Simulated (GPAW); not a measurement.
**How the form of the self-energy moves the gap of WS2 (Tungstenite)**

Wanted: the gap of WS2 (Tungstenite) under several approximations, with cost.

Calculated with GPAW 26.7.0; LDA and many-body steps on it, plane waves.

This is a report of a sequence of runs, with most program output left out.

### Step 1. Starting point

The structure is trigonal, space group R3m (No. 160). Conventional cell: a = 3.158 Å, b = 3.158 Å, c = 18.490 Å, α = 90.00°, β = 90.00°, γ = 120.00°. Nearest to W lie 6 S at 2.39 to 2.42 Å. Nearest to S lie 3 W at 2.39 Å. S has 3 W at 2.42 Å nearest. Farther neighbours and most contacts between anions are not listed.

Coordinates:

```cif
data_structure
_symmetry_space_group_name_H-M 'R3m:H'
_symmetry_Int_Tables_number 160
_cell_length_a 3.1580
_cell_length_b 3.1580
_cell_length_c 18.4900
_cell_angle_alpha 90.000
_cell_angle_beta 90.000
_cell_angle_gamma 120.000
_cell_volume 159.70
loop_
_atom_site_label
_atom_site_type_symbol
_atom_site_symmetry_multiplicity
_atom_site_Wyckoff_symbol
_atom_site_fract_x
_atom_site_fract_y
_atom_site_fract_z
_atom_site_occupancy
W1 W 3 a 0.00000 0.00000 0.00000 1
S1 S 3 a 0.66667 0.33333 0.08363 1
S2 S 3 a 0.33333 0.66667 0.24767 1
```

The cell and positions come from the Crystallography Open Database and are kept as given unless a step says otherwise. Spin-orbit coupling is left out unless a step names it.

### Step 2. Empty states on the mesh, 4×4×4 mesh, 73 bands

This step: GPAW 26.7.0; DFT, LDA, plane waves, PAW.

The sums over transitions need many empty states on a uniform mesh; this step solves for them.

Input file run.py:

```python
import json
import numpy as np
from gpaw.mpi import world
from gpaw import GPAW

calc = GPAW('gs.gpw').fixed_density(kpts={'size': (4, 4, 4), 'gamma': True},
    nbands=85,
    convergence={'bands': 73},
    txt='nscf.txt')
calc.write('full.gpw', mode='all')
res = {}
kpts = calc.get_ibz_k_points()
res['kpts'] = kpts
res['eigenvalues'] = [calc.get_eigenvalues(kpt=k) for k in range(len(kpts))]
res['n_electrons'] = calc.get_number_of_electrons()

if world.rank == 0:
    with open('result.json', 'w') as f:
        json.dump(res, f, default=lambda x: x.tolist())
```

Command:

```sh
mpirun -n 4 gpaw python run.py
```

It took 18 s on 4 MPI ranks of Arm Neoverse V1, shared host; peak memory 0.87 GiB.

This step gave:

| Quantity | Value |
| --- | --- |
| gap | 1.290 eV |
| k of the valence top | 0.5, 0.5, 0.5 |
| k of the conduction bottom | 0.25, 0, 0 |
| least direct gap | 2.276 eV |
| k points computed | 13 |
| lowest point of the top converged band, above the valence top | 51.5395 eV |

On this mesh the gap is 1.290 eV.

### Step 3. G0W0, Godby-Needs plasmon pole

G0W0 replaces the xc potential by the self-energy, built once from these orbitals. Only a window of levels is corrected, while the sums run over the empty bands that the input names.

This step: G0W0 with a vertex from the rALDA kernel on LDA, plane waves, PAW.

Input file run.py:

```python
import json
import numpy as np
from gpaw.mpi import world
from gpaw.response.g0w0 import G0W0

gw = G0W0('full.gpw',
    filename='gw',
    kpts=[0, 2, 12],
    bands=(11, 15),
    ecut=65,
    nbands=63,
    integrate_gamma='WS',
    ppa=True,
    xc='rALDA',
    fxc_mode=None,
    fxc_modes=['GWP', 'GWS', 'GWG'],
    do_GW_too=True)
gw.calculate()
res = {mode: {k: v for k, v in r.items() if k != 'sigma_eskwn'}
       for mode, r in gw.all_results.items()}

if world.rank == 0:
    with open('result.json', 'w') as f:
        json.dump(res, f, default=lambda x: x.tolist())
```

Command:

```sh
mpirun -n 4 gpaw python run.py
```

The job ended after 2.3 min (4 MPI ranks; peak memory 3.7 GiB).

This step gave:

| Quantity | Value |
| --- | --- |
| gap with the vertex in the polarisability | 1.717 eV |
| gap with the vertex in the self-energy | 1.819 eV |
| gap with the vertex in both | 1.784 eV |
| G0W0 gap on the points computed | 1.756 eV |
| least direct G0W0 gap on the computed points | 2.883 eV |
| Z at the valence top | 0.7948 |
| Z at the conduction bottom | 0.8014 |
| starting gap on the mesh | 1.290 eV |
| k of the valence top | 0.5, 0.5, 0.5 |
| k of the conduction bottom | 0.25, 0, 0 |

The gap on the mesh goes from 1.29 eV to 1.76 eV, a correction of +0.47 eV.

### Step 4. G0W0 with rALDA vertex

Changes to run.py since step 3:

```diff
@@ -9,4 +9,4 @@
     bands=(11, 15),
-    ecut=65,
-    nbands=63,
+    ecut=39,
+    nbands=29,
     integrate_gamma='WS',
@@ -14,5 +14,3 @@
     xc='rALDA',
-    fxc_mode=None,
-    fxc_modes=['GWP', 'GWS', 'GWG'],
-    do_GW_too=True)
+    fxc_mode='GWG')
 gw.calculate()
```

Command:

```sh
mpirun -n 4 gpaw python run.py
```

Run time: 41 s. Hardware: 4 MPI ranks; peak memory 2 GiB; 2.8 min of CPU time.

Numbers from this step:

```yaml
quasiparticle_gap_on_the_points_computed: 1.773 eV
least_direct_quasiparticle_gap_on_the_computed_points: 2.939 eV
z_at_the_valence_top: 0.8024
z_at_the_conduction_bottom: 0.8103
starting_gap_on_the_mesh: 1.290 eV
k_of_the_valence_top: 0.5, 0.5, 0.5
k_of_the_conduction_bottom: 0.25, 0, 0
```

Against G0W0 in GPAW (4×4×4 mesh, 63 bands, screening to 65 eV, Godby-Needs plasmon pole), the gap moves by +0.017 eV.

### Step 5. The runs together

Times are wall times on 4 MPI ranks of Arm Neoverse V1, shared host, good to a factor of about two.

| run | mesh | bands | screening cutoff (eV) | DFT gap (eV) | gap on the mesh (eV) | direct (eV) | time |
| --- | --- | --- | --- | --- | --- | --- | --- |
| G0W0, Godby-Needs plasmon pole | 4×4×4 | 63 | 65 | 1.290 | 1.756 | 2.883 | 2.3 min |
| G0W0 with rALDA vertex | 4×4×4 | 29 | 39 | 1.290 | 1.773 | 2.939 | 41 s |

### Step 6. What came out

- G0W0, Godby-Needs plasmon pole: 1.756 eV
- G0W0 with rALDA vertex: 1.773 eV
- known limits: not at the basis limit; no spin-orbit coupling

**Reading.** G0W0 with rALDA vertex: +0.017 eV against G0W0, Godby-Needs plasmon pole, at other bands or cutoff, so not like for like. With the rALDA kernel as a vertex the gap is 1.72 eV (in the polarisability), 1.82 eV (in the self-energy) and 1.78 eV (in both), against 1.76 eV without. Bands and cutoff are finite, so the gap is not at the basis limit. The miss can reach some tenths of an eV and take either sign; the mesh is an error of its own. These stock PAW sets were not made for GW; the filled d or f shell of W lies in the frozen core, which bears on start and correction. In the G0W0 runs levels were corrected at 3 k points alone, so a gap called «on the mesh» is the least over those, and an edge elsewhere would be missed. Mesh or cutoff lie under what a gap needs, so these runs test behaviour and cost; their gaps are not to be quoted. The many-body steps are scalar-relativistic: spin-orbit coupling is not in them.

[Paths, hosts, dates, memory and timing lines, banners, echoed tables and standing remarks are left out of the program output.]

[Logs are printed without paths, hosts, clocks, repeated set-up lines and the standing remarks that a program may print on its own settings, such as how far it seeks lower states.]

[Runs of the session that timed out or met a known fault of the program may be left out.]

[Hosts, paths, dates, database ids (printed as entryN), source tags and the programs' standing remarks are cut or masked in the printed files.]
